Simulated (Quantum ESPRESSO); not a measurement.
# Grüneisen parameters and expansion of Be2C (Fm-3m), part 3 of 9

Aim: how the vibrations of Be2C shift with volume, and the expansion that follows.

Measurements to reproduce:
- heat capacity C_P per formula unit 43.3 J/mol/K near room temperature (given in “High-Throughput Prediction of Finite-Temperature Properties using the Quasi-Harmonic Approximation”, 2016, arXiv:1603.06924)

Quantum ESPRESSO 7.5; DFT LDA, scalar-relativistic, plane waves, GBRV ultrasoft pseudopotentials.

So far. Step 2 (A first coarse run): The start is under -8.5 GPa at this level and looks like an insulator or semiconductor on this mesh. Step 3 (Relaxation): After the last step pw.x solved the final cell once more on a basis chosen for it, which moves the energy without moving the atoms.

The database entry behind the starting cell differs from later determinations by our own check (0.1 to 0.3 % short, probably kX units), so it need not match the best structure at ambient conditions.

**4. Ground state at this cell**

A tight ground state at this cell gives the energy of this member; its pressure is the stress at this cutoff, which can carry an offset from the finite basis.

The input, scf.in:

```
&CONTROL
  calculation = 'scf'
  prefix      = 'x'
  outdir      = './tmp'
  pseudo_dir  = './pseudo'
  tprnfor     = .true.
  tstress     = .true.
/
&SYSTEM
  ibrav       = 0
  nat         = 3
  ntyp        = 2
  ecutwfc     = 45.0
  ecutrho     = 270.0
  occupations = 'fixed'
  nbnd        = 8
/
&ELECTRONS
  conv_thr         = 1.0d-12
  mixing_beta      = 0.7
  electron_maxstep = 100
/
ATOMIC_SPECIES
 Be      9.0122  Be.upf
 C      12.0110  C.upf
CELL_PARAMETERS angstrom
     0.000000000    2.134740964    2.134740964
     2.134740964    0.000000000    2.134740964
     2.134740964    2.134740964    0.000000000
ATOMIC_POSITIONS crystal
 Be     0.250000000   0.250000000   0.250000000
 Be     0.750000000   0.750000000   0.750000000
 C      0.000000000   0.000000000   0.000000000
K_POINTS automatic
 12 12 12 0 0 0
```

Run with:

```bash
$ OMP_NUM_THREADS=1 mpirun -n 4 pw.x -nk 4 -in scf.in > scf.out
```

The program printed:

```text
[banner, memory and clock lines left out]
Program PWSCF v.7.5

     Message from routine setup:
     using ibrav=0 with symmetry is DISCOURAGED, use correct ibrav instead

     G-vector sticks info

     bravais-lattice index     =            0
     lattice parameter (alat)  =       5.7050  a.u.
     unit-cell volume          =     131.2992 (a.u.)^3
     number of atoms/cell      =            3
     number of atomic types    =            2
     number of electrons       =        12.00
     number of Kohn-Sham states=            8
     kinetic-energy cutoff     =      45.0000  Ry
     charge density cutoff     =     270.0000  Ry
     scf convergence threshold =      1.0E-12
     mixing beta               =       0.7000
     number of iterations used =            8  plain     mixing
     Exchange-correlation= SLA  PZ   NOGX NOGC
                           (   1   1   0   0   0   0   0)

     celldm(1)=   5.705045  celldm(2)=   0.000000  celldm(3)=   0.000000
     celldm(4)=   0.000000  celldm(5)=   0.000000  celldm(6)=   0.000000

     crystal axes: (cart. coord. in units of alat)
               a(1) = (   0.000000   0.707107   0.707107 )
               a(2) = (   0.707107   0.000000   0.707107 )
               a(3) = (   0.707107   0.707107   0.000000 )

     reciprocal axes: (cart. coord. in units 2 pi/alat)
               b(1) = ( -0.707107  0.707107  0.707107 )
               b(2) = (  0.707107 -0.707107  0.707107 )
               b(3) = (  0.707107  0.707107 -0.707107 )

     PseudoPot. # 1 for Be read from file:
     ./pseudo/Be.upf
     Pseudo is Ultrasoft, Zval =  4.0
     Using radial grid of  769 points,  6 beta functions with:
                l(1) =   0
                l(2) =   0
                l(3) =   0
                l(4) =   1
                l(5) =   1
                l(6) =   2
     Q(r) pseudized with 10 coefficients,  rinner =    1.000   1.000   1.000
                                                       1.000   1.000

     PseudoPot. # 2 for C  read from file:
     ./pseudo/C.upf
     Pseudo is Ultrasoft + core correction, Zval =  4.0
     Using radial grid of  721 points,  4 beta functions with:
                l(1) =   0
                l(2) =   0
                l(3) =   1
                l(4) =   1
     Q(r) pseudized with  8 coefficients,  rinner =    1.100   1.100   1.100

     atomic species   valence    mass     pseudopotential
     Be                4.00     9.01220     Be( 1.00)
     C                 4.00    12.01100     C ( 1.00)

     48 Sym. Ops., with inversion, found

   Cartesian axes

     site n.     atom                  positions (alat units)
         1        Be     tau(   1) = (   0.3535534   0.3535534   0.3535534  )
         2        Be     tau(   2) = (   1.0606602   1.0606602   1.0606602  )
         3        C      tau(   3) = (   0.0000000   0.0000000   0.0000000  )

     number of k points=    72
                       cart. coord. in units 2pi/alat
        k(    1) = (   0.0000000   0.0000000   0.0000000), wk =   0.0011574
        k(    2) = (   0.0589256   0.0589256  -0.0589256), wk =   0.0092593
        k(    3) = (   0.1178511   0.1178511  -0.1178511), wk =   0.0092593
        k(    4) = (   0.1767767   0.1767767  -0.1767767), wk =   0.0092593
        k(    5) = (   0.2357023   0.2357023  -0.2357023), wk =   0.0092593
        k(    6) = (   0.2946278   0.2946278  -0.2946278), wk =   0.0092593
        k(    7) = (  -0.3535534  -0.3535534   0.3535534), wk =   0.0046296
        k(    8) = (   0.1178511   0.0000000  -0.0000000), wk =   0.0069444
        k(    9) = (   0.1767767   0.0589256  -0.0589256), wk =   0.0277778
        k(   10) = (   0.2357023   0.1178511  -0.1178511), wk =   0.0277778
        k(   11) = (   0.2946278   0.1767767  -0.1767767), wk =   0.0277778
        k(   12) = (   0.3535534   0.2357023  -0.2357023), wk =   0.0277778
        k(   13) = (  -0.2946278  -0.4124790   0.4124790), wk =   0.0277778
        k(   14) = (  -0.2357023  -0.3535534   0.3535534), wk =   0.0277778
        k(   15) = (  -0.1767767  -0.2946278   0.2946278), wk =   0.0277778
        k(   16) = (  -0.1178511  -0.2357023   0.2357023), wk =   0.0277778
[...]
k(   65) = (  -0.2357023  -0.4714045   0.7071068), wk =   0.0277778
        k(   66) = (  -0.1767767  -0.4124790   0.6481812), wk =   0.0555556
        k(   67) = (  -0.1178511  -0.3535534   0.5892557), wk =   0.0277778
        k(   68) = (  -0.1178511  -0.4714045   0.7071068), wk =   0.0277778
        k(   69) = (  -0.0589256  -0.4124790   0.6481812), wk =   0.0555556
        k(   70) = (   0.0000000  -0.3535534   0.5892557), wk =   0.0277778
        k(   71) = (  -0.7071068   0.2357023   0.0000000), wk =   0.0138889
        k(   72) = (  -0.7071068   0.3535534   0.0000000), wk =   0.0069444

     Dense  grid:     9841 G-vectors     FFT dimensions: (  30,  30,  30)

     Smooth grid:     5329 G-vectors     FFT dimensions: (  25,  25,  25)

     Initial potential from superposition of free atoms

     starting charge      11.9997, renormalised to      12.0000
     Starting wfcs are   14 randomized atomic wfcs

     per-process dynamical memory:    14.5 Mb

     Self-consistent Calculation

     iteration #  1     ecut=    45.00 Ry     beta= 0.70
     Davidson diagonalization with overlap
     ethr =  1.00E-02,  avg # of iterations =  2.0

     total energy              =     -67.48238690 Ry
     estimated scf accuracy    <       0.27667912 Ry

     iteration #  2     ecut=    45.00 Ry     beta= 0.70
     Davidson diagonalization with overlap
     ethr =  2.31E-03,  avg # of iterations =  2.2

     total energy              =     -67.56785308 Ry
     estimated scf accuracy    <       0.10230796 Ry

     iteration #  3     ecut=    45.00 Ry     beta= 0.70
     Davidson diagonalization with overlap
     ethr =  8.53E-04,  avg # of iterations =  2.0

     total energy              =     -67.58247709 Ry
     estimated scf accuracy    <       0.00151538 Ry

     iteration #  4     ecut=    45.00 Ry     beta= 0.70
     Davidson diagonalization with overlap
     ethr =  1.26E-05,  avg # of iterations =  4.0

     total energy              =     -67.58303093 Ry
     estimated scf accuracy    <       0.00088248 Ry

     iteration #  5     ecut=    45.00 Ry     beta= 0.70
     Davidson diagonalization with overlap
     ethr =  7.35E-06,  avg # of iterations =  2.1

     total energy              =     -67.58312533 Ry
     estimated scf accuracy    <       0.00002968 Ry

     iteration #  6     ecut=    45.00 Ry     beta= 0.70
     Davidson diagonalization with overlap
     ethr =  2.47E-07,  avg # of iterations =  3.3

[...]
estimated scf accuracy    <          6.1E-12 Ry

     iteration # 16     ecut=    45.00 Ry     beta= 0.70
     Davidson diagonalization with overlap
     ethr =  1.00E-13,  avg # of iterations =  2.0

     End of self-consistent calculation

          k = 0.0000 0.0000 0.0000 (   645 PWs)   bands (ev):

   -87.3931 -87.3453  -4.8182  10.3364  10.3364  10.3364  14.4436  14.4436

          k = 0.0589 0.0589-0.0589 (   664 PWs)   bands (ev):

   -87.3922 -87.3461  -4.7061   9.3330  10.1030  10.1030  14.7800  14.7800

          k = 0.1179 0.1179-0.1179 (   661 PWs)   bands (ev):

   -87.3897 -87.3484  -4.3721   7.4177   9.6084   9.6084  15.4534  15.4534

          k = 0.1768 0.1768-0.1768 (   664 PWs)   bands (ev):

   -87.3858 -87.3521  -3.8258   5.4083   9.1148   9.1148  15.8457  15.8457

          k = 0.2357 0.2357-0.2357 (   658 PWs)   bands (ev):

   -87.3807 -87.3569  -3.0980   3.5605   8.7358   8.7358  15.7321  15.7321

          k = 0.2946 0.2946-0.2946 (   664 PWs)   bands (ev):

   -87.3749 -87.3625  -2.3003   2.0681   8.5051   8.5051  15.4657  15.4657

          k =-0.3536-0.3536 0.3536 (   652 PWs)   bands (ev):

   -87.3687 -87.3686  -1.8595   1.3924   8.4285   8.4285  15.3482  15.3482

          k = 0.1179 0.0000-0.0000 (   669 PWs)   bands (ev):

   -87.3920 -87.3464  -4.6690   9.6028   9.6028   9.8586  14.5657  15.3235

          k = 0.1768 0.0589-0.0589 (   667 PWs)   bands (ev):

   -87.3901 -87.3481  -4.4095   8.0489   8.9891   9.7090  14.9290  16.1184

          k = 0.2357 0.1179-0.1179 (   666 PWs)   bands (ev):

   -87.3867 -87.3512  -3.9345   6.0953   8.4731   9.3197  15.4332  16.6623

          k = 0.2946 0.1768-0.1768 (   661 PWs)   bands (ev):

   -87.3821 -87.3555  -3.2655   4.2111   8.1394   8.8238  15.4492  16.6476

          k = 0.3536 0.2357-0.2357 (   657 PWs)   bands (ev):

   -87.3767 -87.3608  -2.4746   2.5945   8.0134   8.3608  15.2744  16.2938

          k =-0.2946-0.4125 0.4125 (   666 PWs)   bands (ev):

   -87.3707 -87.3666  -1.8431   1.5788   8.0049   8.0917  15.2656  15.9519

          k =-0.2357-0.3536 0.3536 (   664 PWs)   bands (ev):

   -87.3727 -87.3647  -1.9980   1.8101   7.8027   8.3539  15.4972  15.7961

          k =-0.1768-0.2946 0.2946 (   663 PWs)   bands (ev):

   -87.3785 -87.3590  -2.7414   3.0860   7.7859   8.7672  15.8336  15.9087

          k =-0.1179-0.2357 0.2357 (   656 PWs)   bands (ev):

   -87.3837 -87.3541  -3.5068   4.8102   7.9721   9.2830  15.8532  16.2901

          k =-0.0589-0.1768 0.1768 (   665 PWs)   bands (ev):

[...]
k =-0.0000-0.1179 0.1179 (   668 PWs)   bands (ev):

[...]
k = 0.2357 0.0000-0.0000 (   665 PWs)   bands (ev):

[...]
k = 0.2946 0.0589-0.0589 (   667 PWs)   bands (ev):

[...]
k = 0.3536 0.1179-0.1179 (   664 PWs)   bands (ev):

[...]
k = 0.4125 0.1768-0.1768 (   671 PWs)   bands (ev):

[...]
k =-0.2357-0.4714 0.4714 (   672 PWs)   bands (ev):

[...]
k =-0.1768-0.4125 0.4125 (   675 PWs)   bands (ev):

[...]
k =-0.1179-0.3536 0.3536 (   672 PWs)   bands (ev):

[...]
k =-0.0589-0.2946 0.2946 (   663 PWs)   bands (ev):

[...]
k = 0.0000-0.2357 0.2357 (   662 PWs)   bands (ev):

[...]
k = 0.3536 0.0000 0.0000 (   649 PWs)   bands (ev):

[...]
k = 0.4125 0.0589-0.0589 (   666 PWs)   bands (ev):

[...]
k = 0.4714 0.1179-0.1179 (   671 PWs)   bands (ev):

[...]
k =-0.1768-0.5303 0.5303 (   678 PWs)   bands (ev):

[...]
k =-0.1179-0.4714 0.4714 (   675 PWs)   bands (ev):

[...]
k =-0.0589-0.4125 0.4125 (   678 PWs)   bands (ev):

[...]
k = 0.0000-0.3536 0.3536 (   670 PWs)   bands (ev):

[...]
k = 0.4714 0.0000-0.0000 (   680 PWs)   bands (ev):

[...]
k = 0.5303 0.0589-0.0589 (   670 PWs)   bands (ev):

[...]
k =-0.1179-0.5893 0.5893 (   674 PWs)   bands (ev):

[...]
k =-0.0589-0.5303 0.5303 (   676 PWs)   bands (ev):

[...]
k = 0.5893 0.0000-0.0000 (   676 PWs)   bands (ev):

[...]
k = 0.0000-0.5893 0.5893 (   678 PWs)   bands (ev):

[...]
k =-0.7071 0.0000 0.0000 (   692 PWs)   bands (ev):

[...]
k = 0.2357 0.1179 0.0000 (   675 PWs)   bands (ev):

[...]
k = 0.2946 0.1768-0.0589 (   658 PWs)   bands (ev):

[...]
k = 0.3536 0.2357-0.1179 (   663 PWs)   bands (ev):

[...]
k = 0.3536 0.1179 0.0000 (   664 PWs)   bands (ev):

[...]
k = 0.4125 0.1768-0.0589 (   668 PWs)   bands (ev):

[...]
k = 0.0000-0.2357 0.3536 (   660 PWs)   bands (ev):

[...]
k = 0.4714 0.1179-0.0000 (   663 PWs)   bands (ev):

[...]
k =-0.1179-0.5893 0.7071 (   672 PWs)   bands (ev):

[...]
k =-0.0589-0.5303 0.6482 (   676 PWs)   bands (ev):

[...]
k =-0.0000-0.4714 0.5893 (   674 PWs)   bands (ev):

[...]
k =-0.7071 0.1179-0.0000 (   666 PWs)   bands (ev):

[...]
k =-0.2357-0.4714 0.7071 (   670 PWs)   bands (ev):

   -87.3766 -87.3607  -2.0936   3.8775   5.4497   6.8698  15.4084  17.6213

          k =-0.1768-0.4125 0.6482 (   671 PWs)   bands (ev):

   -87.3727 -87.3645  -1.4380   3.0400   5.1775   6.2183  15.7122  17.8862

          k =-0.1179-0.3536 0.5893 (   672 PWs)   bands (ev):

   -87.3686 -87.3686  -1.1132   2.6050   5.2146   5.8987  15.8064  17.7867

          k =-0.1179-0.4714 0.7071 (   676 PWs)   bands (ev):

   -87.3736 -87.3635  -1.2538   3.5873   4.9850   5.2400  14.6886  18.0737

          k =-0.0589-0.4125 0.6482 (   679 PWs)   bands (ev):

   -87.3706 -87.3665  -0.8959   3.3256   4.4872   5.0911  15.4617  18.9407

          k = 0.0000-0.3536 0.5893 (   676 PWs)   bands (ev):

   -87.3696 -87.3675  -0.9808   3.1584   4.4612   5.5201  15.9189  18.3982

          k =-0.7071 0.2357 0.0000 (   674 PWs)   bands (ev):

   -87.3725 -87.3646  -0.8682   3.8890   4.1669   4.8261  14.4494  18.2380

          k =-0.7071 0.3536 0.0000 (   684 PWs)   bands (ev):

   -87.3686 -87.3686  -0.7636   3.8154   4.3258   4.3258  16.1302  18.7817

     highest occupied, lowest unoccupied level (ev):    10.3364   11.5408

!    total energy              =     -67.58314388 Ry
     estimated scf accuracy    <          1.2E-13 Ry

     The total energy is the sum of the following terms:
     one-electron contribution =     -26.34144511 Ry
     hartree contribution      =      10.23377971 Ry
     xc contribution           =     -13.51526758 Ry
     ewald contribution        =     -37.96021090 Ry

     convergence has been achieved in  16 iterations

     Forces acting on atoms (cartesian axes, Ry/au):

     atom    1 type  1   force =    -0.00000000   -0.00000000    0.00000000
     atom    2 type  1   force =    -0.00000000    0.00000000    0.00000000
     atom    3 type  2   force =     0.00000000    0.00000000   -0.00000000

     Total force =     0.000000     Total SCF correction =     0.000000

     Computing stress (Cartesian axis) and pressure

          total   stress  (Ry/bohr**3)                   (kbar)     P=       -0.56
  -0.00000380  -0.00000000  -0.00000000           -0.56       -0.00       -0.00
  -0.00000000  -0.00000380   0.00000000           -0.00       -0.56        0.00
   0.00000000   0.00000000  -0.00000380            0.00        0.00       -0.56

     XML data file, charge density, pseudopotentials, collected wavefunctions
```

Elapsed: 5.7 s, on 4 MPI ranks of Arm Neoverse N1, shared host.

On a basis chosen for the relaxed cell the pressure is -0.056 GPa, small enough for phonons.

(Part 3 of 9 ends here.)

[Logs are printed without paths, hosts, clocks, repeated set-up lines and the standing remarks that a program may print on its own settings, such as how far it seeks lower states.]

[Hosts, paths, dates, database ids (printed as entryN), source tags and the programs' standing remarks are cut or masked in the printed files.]

[A step with changed settings may run another functional than the one named; its input shows which.]

[Of the runs on displaced cells, only some may be shown.]
